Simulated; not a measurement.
# Simulated XPS, UPS and emission spectra of Pm, part 2 of 3

Aim: the valence spectrum of Pm from He I to hard X-rays, and which orbitals make each feature.

DFT, PBEsol, plane-wave PAW, default files, scalar-relativistic.

So far. Step 2 (Self-consistent run, DOS and bands): At the Fermi level the DOS is 18.76 states/eV a cell, and on the broadened curves Pm 4f holds 90 % of the total there.

In doubt: warnings of the run leave room for a lower electronic state, so energies may not be the lowest and differences between runs may mislead; a part-filled 4f shell, where there is one, can sit in one of many states, so energies may not be the lowest and differences between runs may mislead; derivatives with an open 4f shell can jump between states, which bears on forces and vibrations.

## (3) With spin–orbit coupling

This step: DFT, PBEsol, plane-wave PAW, default files, with spin-orbit coupling.

Spin–orbit coupling splits and shifts levels of heavy atoms, so the bands are solved again with spinors.

Input file input.yaml:

```yaml
crystal:
  lattice:
    - [3.6761810624, 0.0, 0.0]
    - [-1.8380905312, 3.183666189, 0.0]
    - [0.0, 0.0, 11.79911146]
  atoms:
    - { symbol: Pm, position: [0.6666666667, 0.3333333333, 0.75], spin: 4.0, spin_axis: [0, 0, 1] }
    - { symbol: Pm, position: [0.0, 0.0, 0.5], spin: 4.0, spin_axis: [0, 0, 1] }
    - { symbol: Pm, position: [0.3333333333, 0.6666666667, 0.25], spin: 4.0, spin_axis: [0, 0, 1] }
    - { symbol: Pm, position: [0.0, 0.0, 0.0], spin: 4.0, spin_axis: [0, 0, 1] }
magnetization:
  noncollinear: true
  spin_orbit: true
kpoints:
  mp_grid: { grid: [12, 12, 4] }
  band_path:
    path:
      - [[0.0, 0.0, 0.0], [0.5, 0.0, 0.0], [0.333333, 0.333333, 0.0], [0.0, 0.0, 0.0], [0.0, 0.0, 0.5], [0.5, 0.0, 0.5], [0.333333, 0.333333, 0.5], [0.0, 0.0, 0.5]]
      - [[0.5, 0.0, 0.5], [0.5, 0.0, 0.0]]
      - [[0.333333, 0.333333, 0.5], [0.333333, 0.333333, 0.0]]
    npoints: 10
scf:
  occupations: { method: fermi_dirac, width: 0.05 }
  n_extra_bands: 24
hamiltonian:
  xc: pbesol
  pseudopotentials: { kind: paw_fr }
output:
  forces: true
  stress: true
  dos:
    projected: true
    de: 0.05
    e_range: [-30, 12]
    nscf_kmesh: { grid: [18, 18, 6] }
    method: { smearing: { sigma: 0.08, scheme: gaussian } }
  fatbands: true
```

Command:

```console
> dft run input.yaml --threads 2 --pin off --max-ram 4096MiB --backend cpu --events-out ev --progress --plain --runs-dir out
```

Numbers of over 12 decimals in the logs are rounded to 6 here.

The program printed:

```text
Warning: output.stress: scf.convergence.dr2_threshold = 1e-7 eV (the SCF's general default) is looser than the 4e-10 eV advised for a printed stress (1e-10 eV for each atom of the cell: 4). What an SCF threshold leaves in a stress goes as its square root, and in the free energy as the threshold itself, and one threshold admits the most on a small cell: [figures from the program's tests cut] Set scf.convergence.dr2_threshold to 4e-10 eV or tighter. The threshold is an SCF's pass mark: one that does not reach it within its budget of iterations ends unconverged, or closes short of it on a stop that the run arms, and scf.convergence.dr2_threshold's page says what that costs each kind of run
<dir> this Pm record was made without spin-orbit coupling; `kind: paw_fr` adds it as the record is read, from Dirac's equation in the record's own atom, whose core, if it has one, the run makes anew. Of the levels of its occupied shells there the farthest stands 0.1 meV from Dirac's. The smallest eigenvalue of the overlap operator is 0.90 of the record's own where it falls most (a record is refused under 0.4). Made b [...]
Pm: projections on atomic orbitals take those of the free atom [Kr 4d10] 4f5 5s2 5p6 5d0 6s2, of charge +0.00 (hamiltonian.pseudopotentials.projection_atoms); the dataset's partial waves leave at most 2.7e-5 of an orbital's norm unspanned inside its sphere
scf.n_extra_bands = 24 over 60 filled bands (N_el = 60.0): the run solves 84 bands
Engine: dft, aarch64-unknown-linux-gnu
Pseudopotentials: kind: paw_fr
Pseudopotential: Pm, paw, valence charge 15, recommended cutoff 590 eV (normal), Pm.paw
Functional definition: PBEsol
  exchange = pbesol_x
  correlation = pbesol_c
Crystal: 4 atoms, lattice volume = 138.094 Å³
Basis set: ecut = 590 eV, 4565 PW (Γ), exchange–correlation on 72×72×216 points (8 copies of the dense FFT grid, shifted against one another)
Bands: 84, of which v1, the nominal top of the filled ones, is band 60 counted from 1 (59 counted from 0)
Symmetry: 12 space group operations + 12 with time reversal
Magnetic group: BNS 194.270 (UNI 1500), of the structure as read, at distance tolerance 5.2e-5 Å
k-points: 57 of 576 (time reversal used)
Projection manifold: j_resolved (fully-relativistic pseudo-atomic orbitals)
Non-local potential: Pm, projectors of the file, resolved by j, l = 0: 3, l = 1: 6, l = 2: 6, l = 3: 8
PAW form: soft (Blöchl's): semilocal exchange-correlation on the pseudo side does not see the compensation charge
PAW frozen core: Pm, regenerated for the run's functional, and the local potential with it (the file was generated under x = pbe(κ = 0.804, μ = 0.219515), c = pbe(β = 0.066725))
PAW one-centre angular grid: Pm, 590 points (default); XC on 160 Gauss nodes
Initial density: superposition of atomic densities (chi_scale 0.1, normalization cell)
Starting moments: Σ|m| = 16 μB on 4 of 4 sites
[...]
SCF iter   4: F=—  HF=-30707.702504 eV  |F-HF|=—  |Δ(HF+E_count)|=    1.12e0  Δρ=2.13e-1  dr2=7.10e1  dr2_m=1.20e1  ethr=3.10e-3  |M|=2.21e1 ∫|m|=2.21e1 μB  |m|>n=0.0e0 m-floor=0.0e0 τ_xc=3.2e-2 mc-row=0.0e0  β_m=0.30  ⟨swp⟩=9.2  Hψ=12304  notcnv=0  defer=97
SCF iter   5: F=—  HF=-30708.043271 eV  |F-HF|=—  |Δ(HF+E_count)|=   3.41e-1  Δρ=2.36e-1  dr2=5.24e1  dr2_m=1.76e1  ethr=3.10e-3  |M|=2.06e1 ∫|m|=2.06e1 μB  |m|>n=0.0e0 m-floor=0.0e0 τ_xc=4.2e-2 mc-row=0.0e0  β_m=0.30  ⟨swp⟩=5.9  Hψ=8065  notcnv=0  defer=156
SCF iter   6: F=—  HF=-30708.484701 eV  |F-HF|=—  |Δ(HF+E_count)|=   4.41e-1  Δρ=9.92e-2  dr2=3.90e0  dr2_m=3.12e0  ethr=3.10e-3  |M|=2.15e1 ∫|m|=2.15e1 μB  |m|>n=0.0e0 m-floor=0.0e0 τ_xc=5.2e-2 mc-row=0.0e0  β_m=1.00  ⟨swp⟩=7.2  Hψ=9633  notcnv=0  defer=155
SCF iter   7: F=—  HF=-30709.589544 eV  |F-HF|=—  |Δ(HF+E_count)|=    1.10e0  Δρ=2.08e-1  dr2=5.70e1  dr2_m=1.37e1  ethr=3.10e-3  |M|=1.85e1 ∫|m|=1.86e1 μB  |m|>n=0.0e0 m-floor=0.0e0 τ_xc=2.9e-1 mc-row=0.0e0  β_m=0.30  ⟨swp⟩=6.8  Hψ=11022  notcnv=0  defer=159
SCF iter   8: F=—  HF=-30709.122405 eV  |F-HF|=—  |Δ(HF+E_count)|=   4.67e-1  Δρ=2.43e-1  dr2=9.66e1  dr2_m=1.56e1  ethr=3.10e-3  |M|=2.08e1 ∫|m|=2.08e1 μB  |m|>n=0.0e0 m-floor=0.0e0 τ_xc=1.5e-1 mc-row=0.0e0  β_m=0.30  ⟨swp⟩=6.1  Hψ=10025  notcnv=0  defer=109
SCF iter   9: F=—  HF=-30708.600679 eV  |F-HF|=—  |Δ(HF+E_count)|=   5.22e-1  Δρ=1.38e-1  dr2=2.98e1  dr2_m=3.89e0  ethr=3.10e-3  |M|=2.13e1 ∫|m|=2.14e1 μB  |m|>n=0.0e0 m-floor=0.0e0 τ_xc=1.1e-1 mc-row=0.0e0  β_m=0.30  ⟨swp⟩=4.5  Hψ=7657  notcnv=0  defer=122
[...]
SCF iter  18: F=—  HF=-30712.000199 eV  |F-HF|=—  |Δ(HF+E_count)|=    2.53e0  Δρ=4.72e-1  dr2=3.54e2  dr2_m=2.43e1  ethr=3.10e-3  |M|=1.84e1 ∫|m|=1.84e1 μB  |m|>n=0.0e0 m-floor=0.0e0 τ_xc=2.9e-1 mc-row=0.0e0  β_m=0.30  ⟨swp⟩=7.3  Hψ=8815  notcnv=0  defer=49
SCF iter  19: F=—  HF=-30707.639665 eV  |F-HF|=—  |Δ(HF+E_count)|=    4.36e0  Δρ=4.20e-1  dr2=2.79e2  dr2_m=1.61e1  ethr=3.10e-3  |M|=1.89e1 ∫|m|=1.89e1 μB  |m|>n=0.0e0 m-floor=0.0e0 τ_xc=2.8e-1 mc-row=0.0e0  β_m=0.30  ⟨swp⟩=10.3  Hψ=12942  notcnv=0  defer=64
Mixer restart at iter 19: flushing history
spin-set hold released at iteration 19 (site moments' squared step at or under half its running peak, from the soft ceiling on): the magnetisation degrees of freedom join the quasi-Newton model from the next iteration; the mixer history was flushed
SCF iter  20: F=—  HF=-30861.279695 eV  |F-HF|=—  |Δ(HF+E_count)|=    1.54e2  Δρ=1.42e0  dr2=2.81e3  dr2_m=1.28e2  ethr=3.10e-3  |M|=2.91e-3 ∫|m|=5.50e-1 μB  |m|>n=0.0e0 m-floor=0.0e0 τ_xc=1.8e-1 mc-row=0.0e0  β_m=0.15  ⟨swp⟩=18.1  Hψ=60328  notcnv=0  defer=70  recentre
SCF iter  21: F=—  HF=-30713.218390 eV  |F-HF|=—  |Δ(HF+E_count)|=    1.48e2  Δρ=7.11e-1  dr2=5.92e2  dr2_m=1.60e2  ethr=3.10e-3  |M|=1.44e1 ∫|m|=1.44e1 μB  |m|>n=0.0e0 m-floor=0.0e0 τ_xc=2.1e-1 mc-row=0.0e0  β_m=0.11  ⟨swp⟩=11.5  Hψ=19855  notcnv=0  defer=959
SCF iter  22: F=—  HF=-30710.831736 eV  |F-HF|=—  |Δ(HF+E_count)|=    2.39e0  Δρ=6.74e-1  dr2=5.02e2  dr2_m=1.44e2  ethr=3.10e-3  |M|=1.56e1 ∫|m|=1.56e1 μB  |m|>n=0.0e0 m-floor=0.0e0 τ_xc=2.1e-1 mc-row=0.0e0  β_m=0.00  ⟨swp⟩=21.6  Hψ=47476  notcnv=1  defer=174
Error: SIGTERM received: cancelled by the caller after 22 completed SCF iterations
```

The job ended after 12 min (2 threads of Arm Neoverse V2, shared host; peak memory 3.4 GiB).

Residual by cycle:

cycle, log10 residual and a bar from the least value:
```
        1        0.9 
        3        2.2 ###############
        5        1.7 #########
        7        1.8 ##########
        9        1.5 ######
       11        1.1 ###
       12        2.0 #############
       14        2.0 #############
       16        2.4 ##################
       18        2.5 ###################
       20        3.4 ##############################
       22        2.7 #####################
```

The run was cut off at its time limit.

After 22 cycles the residual stands at 502.

The program's message: “Error: SIGTERM received: cancelled by the caller after 22 completed SCF iterations”

## (4) Antiparallel moments

This step: DFT, PBEsol, plane-wave PAW, default files, scalar-relativistic.

The spectrum can hang on the magnetic order, so an antiparallel start is tried.

Input file input.yaml:

```yaml
crystal:
  lattice:
    - [3.6761810624, 0.0, 0.0]
    - [-1.8380905312, 3.183666189, 0.0]
    - [0.0, 0.0, 11.79911146]
  atoms:
    - { symbol: Pm, position: [0.6666666667, 0.3333333333, 0.75], spin: 4.0 }
    - { symbol: Pm, position: [0.0, 0.0, 0.5], spin: -4.0 }
    - { symbol: Pm, position: [0.3333333333, 0.6666666667, 0.25], spin: 4.0 }
    - { symbol: Pm, position: [0.0, 0.0, 0.0], spin: -4.0 }
magnetization:
  spin_polarized: true
kpoints:
  mp_grid: { grid: [12, 12, 4] }
  band_path:
    path:
      - [[0.0, 0.0, 0.0], [0.5, 0.0, 0.0], [0.333333, 0.333333, 0.0], [0.0, 0.0, 0.0], [0.0, 0.0, 0.5], [0.5, 0.0, 0.5], [0.333333, 0.333333, 0.5], [0.0, 0.0, 0.5]]
      - [[0.5, 0.0, 0.5], [0.5, 0.0, 0.0]]
      - [[0.333333, 0.333333, 0.5], [0.333333, 0.333333, 0.0]]
    npoints: 10
scf:
  occupations: { method: fermi_dirac, width: 0.05 }
  n_extra_bands: 12
hamiltonian:
  xc: pbesol
  pseudopotentials: { kind: paw }
output:
  forces: true
  stress: true
  dos:
    projected: true
    de: 0.05
    e_range: [-30, 12]
    nscf_kmesh: { grid: [18, 18, 6] }
  fatbands: true
```

The program printed:

```text
[...]
Crystal: 4 atoms, lattice volume = 138.094 Å³
Basis set: ecut = 590 eV, 4565 PW (Γ), exchange–correlation on 72×72×216 points (8 copies of the dense FFT grid, shifted against one another)
Bands: 42, of which v1, the nominal top of the filled ones, is band 30 counted from 1 (29 counted from 0)
Symmetry: 24 space group operations
[...]
k-points: 57 of 576
[...]
Starting moments: Σ|m| = 16 μB on 4 of 4 sites
Starting magnetic order: compensated ferrimagnet; no operation exchanges its spin sublattices
[...]
SCF iter  42: F=-30703.793891 eV  HF=-30703.793891 eV  |F-HF|=5.55e-8  |Δ(HF+E_count)|=  8.29e-10  Δρ=4.63e-6 (↑4.63e-6 ↓4.53e-6)  dr2=6.28e-8  dr2_m=1.33e-8  M=-0.043 μB ∫|m|=19.810 μB  ethr=1.00e-12  ⟨swp⟩=2.7  Hψ=15175  notcnv=0
SCF 1 converged in 42 iterations: F = -30703.793891 eV  dr2 = 6.28e-8
[...]
Symmetry: 4 space group operations
k-points: 129 of 576 (time reversal used)
[...]
Starting moments: Σ|m| = 16 μB on 4 of 4 sites; this step starts from the density that it was given
[...]
SCF iter   7: F=-30703.793891 eV  HF=-30703.793891 eV  |F-HF|=1.81e-8  |Δ(HF+E_count)|=   6.94e-8  Δρ=2.63e-6 (↑2.63e-6 ↓2.60e-6)  dr2=2.09e-8  dr2_m=4.60e-9  M=-0.043 μB ∫|m|=19.810 μB  ethr=1.05e-10  ⟨swp⟩=1.0  Hψ=33223  notcnv=0
SCF 2 converged in 7 iterations: F = -30703.793891 eV  dr2 = 2.09e-8
Symmetry: 8 space group operations
k-points: 129 of 576
[...]
SCF iter   7: F=-30703.793891 eV  HF=-30703.793891 eV  |F-HF|=1.81e-8  |Δ(HF+E_count)|=   6.93e-8  Δρ=2.63e-6 (↑2.63e-6 ↓2.60e-6)  dr2=2.09e-8  dr2_m=4.60e-9  M=-0.043 μB ∫|m|=19.810 μB  ethr=1.05e-10  ⟨swp⟩=1.0  Hψ=33208  notcnv=0
SCF 3 converged in 7 iterations: F = -30703.793891 eV  dr2 = 2.09e-8
WARN: an SCF from ferromagnetic starting moments (-4.34, -4.33, -4.34, -4.33 Bohr magnetons, atom by atom) was not made, by what the run has read of turns of its moments that order reads lower: the deck asks for what bars it, or types moments that do (magnetization.spin_polarized, in the input reference, names some of the keys), or the run goes by scf.lower_state_search: light, the default, which as a rule tries one only behind a close that has lost an order of both signs, or on which an open d or half-filled 4f shell of a PAW file has lost a moment that was set nearer to Hund's than to what is left; [rest of the remark cut]
NSCF: frozen V_eff on 93 k-points
[...]
SCF converged after 42 iterations
Magnetization: -0.0429 μB (29.9785 up, 30.0215 down)
Absolute magnetization: 19.8089 μB (∫|ρ↑−ρ↓|, with the PAW one-centre terms)
[...]
Per-site moments (μB) at R_I (Å): [(4.720403, 1.499025), (-4.729386, 1.499025), (4.720403, 1.499025), (-4.729386, 1.499025)]
Free energy (F): -30703.793891 eV
[...]
Internal energy: -30703.565494 eV  (E = F + TS)
E sigma→0 (E₀):  -30703.679692 eV
Entropy (-TS):   -0.228397 eV (-57.099 meV/atom)
Fermi energy:    11.300710 eV
[...]
--- Stress (GPa, compression-positive) ---
       -2.446627       0.000000       0.000000
        0.000000      -2.446627       0.000000
        0.000000       0.000000       0.604386
  P = ⅓ Tr σ = -1.4296 GPa (-14.296 kbar)
--- Band table (eV; the first three rows and the last of 114) ---
  k-point 0 ↑: bands = [... 26 lower, 11.1658, 11.1781, 11.2460, 11.2460, 11.2667, 11.2667, 11.2758, 11.3760, ... 8 higher]
  k-point 1 ↑: bands = [... 26 lower, 11.1625, 11.1746, 11.2490, 11.2490, 11.2635, 11.2635, 11.2984, 11.3666, ... 8 higher]
  k-point 2 ↑: bands = [... 26 lower, 11.1664, 11.1664, 11.2561, 11.2561, 11.2561, 11.2561, 11.3384, 11.3384, ... 8 higher]
  k-point 56 ↓: bands = [... 26 lower, 11.3003, 11.3003, 11.3239, 11.3239, 11.4950, 11.4950, 11.5990, 11.5990, ... 8 higher]
```

The job ended after 9.8 min (2 threads; peak memory 2.3 GiB; 19 min of CPU time).

This step gave:

```yaml
free_energy: -30703.7939 eV
energy_at_zero_smearing: -30703.6797 eV
smearing_term_ts: 0.2284 eV
fermi_energy: 11.30 eV
magnetization: -0.04292 μB
absolute_magnetization: 19.81 μB
site_moments: 4.720, -4.729, 4.720, -4.729 μB
pressure: -1.430 GPa
share_of_occupied_states_in_no_projected_shell: 8.00e-4 of the occupied states in the window
dos_at_the_fermi_level: 28.08 states/eV/cell
```

Electronic bands along the path, in eV, zero at the Fermi level; # counts the bands kept:

```tsv
point	up #13	up #14	up #15	up #17	down #11	down #12	down #14	down #15
Γ	-0.06	-0.06	-0.03	-0.03	-0.14	-0.14	-0.05	0.19
halfway	-0.11	0.00	0.00	0.04	-0.30	-0.29	-0.11	0.06
M	-0.01	0.00	0.08	0.08	-0.34	-0.31	-0.09	0.12
halfway	-0.06	0.03	0.11	0.18	-0.28	-0.17	-0.01	0.15
K	0.05	0.20	0.20	0.22	-0.14	-0.14	0.19	0.19
halfway	-0.12	-0.04	0.02	0.12	-0.28	-0.27	-0.10	0.02
Γ	-0.06	-0.06	-0.03	-0.03	-0.14	-0.14	-0.05	0.19
halfway	-0.05	-0.05	-0.04	0.00	-0.14	-0.14	-0.06	0.19
A	-0.04	-0.04	-0.04	0.04	-0.14	-0.14	-0.08	0.20
halfway	-0.06	-0.06	0.01	0.05	-0.29	-0.29	-0.09	0.12
L	-0.15	-0.15	0.08	0.16	-0.32	-0.32	-0.30	0.12
halfway	-0.05	-0.05	0.10	0.18	-0.33	-0.33	-0.16	0.13
H	0.20	0.20	0.22	0.23	0.00	0.00	0.02	0.19
halfway	-0.07	-0.07	0.04	0.18	-0.24	-0.24	-0.09	0.03
A	-0.04	-0.04	-0.04	0.04	-0.14	-0.14	-0.08	0.20
jump to L	-0.15	-0.15	0.08	0.16	-0.32	-0.32	-0.30	0.12
halfway	-0.12	-0.09	0.08	0.16	-0.33	-0.32	-0.22	0.12
M	-0.01	0.00	0.08	0.08	-0.34	-0.31	-0.09	0.12
jump to H	0.20	0.20	0.22	0.23	0.00	0.00	0.02	0.19
halfway	0.09	0.20	0.20	0.22	-0.10	-0.10	0.11	0.11
K	0.05	0.20	0.20	0.22	-0.14	-0.14	0.19	0.19
```

Of the projections kept (Pm s, Pm d, Pm f, not projected), the largest for each band there; the rest of the weight can lie on other orbitals:

```tsv
point	up #13	up #14	up #15	up #17	down #11	down #12	down #14	down #15
Γ	Pm f 0.99	Pm f 0.99	Pm f 1.00	Pm f 0.91	Pm f 1.00	Pm f 1.00	Pm f 1.00	Pm f 0.99
M	Pm f 0.54	Pm f 0.56	Pm d 0.80	Pm f 1.00	Pm f 0.99	Pm f 1.00	Pm f 0.78	Pm d 0.86
K	Pm d 0.81	Pm f 0.88	Pm f 0.88	Pm f 0.99	Pm f 0.57	Pm f 0.57	Pm d 0.55	Pm d 0.55
Γ	Pm f 0.99	Pm f 0.99	Pm f 1.00	Pm f 0.91	Pm f 1.00	Pm f 1.00	Pm f 1.00	Pm f 0.99
A	Pm f 0.99	Pm f 0.99	Pm f 0.99	Pm f 0.97	Pm f 1.00	Pm f 1.00	Pm f 0.98	Pm f 0.99
L	Pm f 0.95	Pm f 0.95	Pm f 1.00	Pm f 0.98	Pm f 0.99	Pm f 0.99	Pm f 0.90	Pm f 0.89
```

Simulated valence spectra by photon energy, shown to 13 eV, since a deeper line would dwarf them at some energies; the 100 % can be that line's tail at the edge; this run's widths, added to any smearing of the DOS itself: Gaussian 0.6 eV, Lorentzian 0.2 eV plus 0.05 an eV of depth. Table of intensity by binding energy, zero at the Fermi level; values in % of the maximum within 13 eV:

```tsv
binding energy (eV)	21.2 eV	60 eV	900 eV	1486.7 eV	5414.7 eV
-1.0	2.74	2.40	2.41	2.48	3.39
-0.5	11.0	10.5	10.5	10.6	11.6
0.0	64.3	65.6	65.6	65.6	65.0
0.5	96.2	87.7	87.6	88.3	92.7
1.0	60.2	22.2	21.9	24.8	45.6
1.5	32.7	6.00	5.88	8.08	26.1
2.0	11.3	2.30	2.32	3.26	13.2
2.5	4.12	1.13	1.19	1.66	8.10
3.0	1.92	0.683	0.745	1.04	5.66
3.5	1.00	0.454	0.500	0.693	3.77
4.0	0.605	0.325	0.356	0.486	2.46
4.5	0.423	0.253	0.281	0.393	2.06
5.0	0.320	0.209	0.238	0.349	2.02
5.5	0.252	0.179	0.210	0.324	2.07
6.0	0.204	0.158	0.191	0.312	2.17
6.5	0.169	0.144	0.180	0.309	2.30
7.0	0.142	0.134	0.173	0.313	2.47
7.5	0.122	0.128	0.171	0.322	2.68
8.0	0.105	0.124	0.172	0.338	2.93
8.5	0.0918	0.124	0.176	0.360	3.22
9.0	0.0808	0.125	0.184	0.388	3.57
9.5	0.0718	0.130	0.196	0.423	3.98
10.0	0.0642	0.136	0.211	0.467	4.49
10.5	0.0577	0.146	0.231	0.523	5.10
11.0	0.0522	0.160	0.258	0.593	5.85
11.5	-	0.178	0.292	0.681	6.79
12.0	-	0.202	0.336	0.794	7.99
12.5	-	0.234	0.395	0.942	9.55
```

Spectra as before, but with a recipe of its own (widths, and in some runs the light), which changes peak heights and what is resolved: Gaussian 0.6 eV, Lorentzian 0.2 eV plus 0.05 times the binding energy, linear light, analyser at 0°, Fermi edge at 300 K; some photon energies differ too.

Side by side:

```tsv
quantity	this run	base run	difference
DOS at the Fermi level (states/eV/cell)	28.079	18.756	9.32
```

(Continued in part 3 of 3.)

[Logs are printed without paths, hosts, clocks, repeated set-up lines and the standing remarks that a program may print on its own settings, such as how far it seeks lower states.]

[Hosts, paths, dates, database ids (printed as entryN), source tags and the programs' standing remarks are cut or masked in the printed files.]

[Maps of the electrostatic potential energy from the program leave out the sawtooth potential of an applied field or a dipole correction, so their vacuum need not be flat; work functions include it.]

[Peak lists hold at most the 14 tallest peaks of each spectrum; further lines can be left out.]
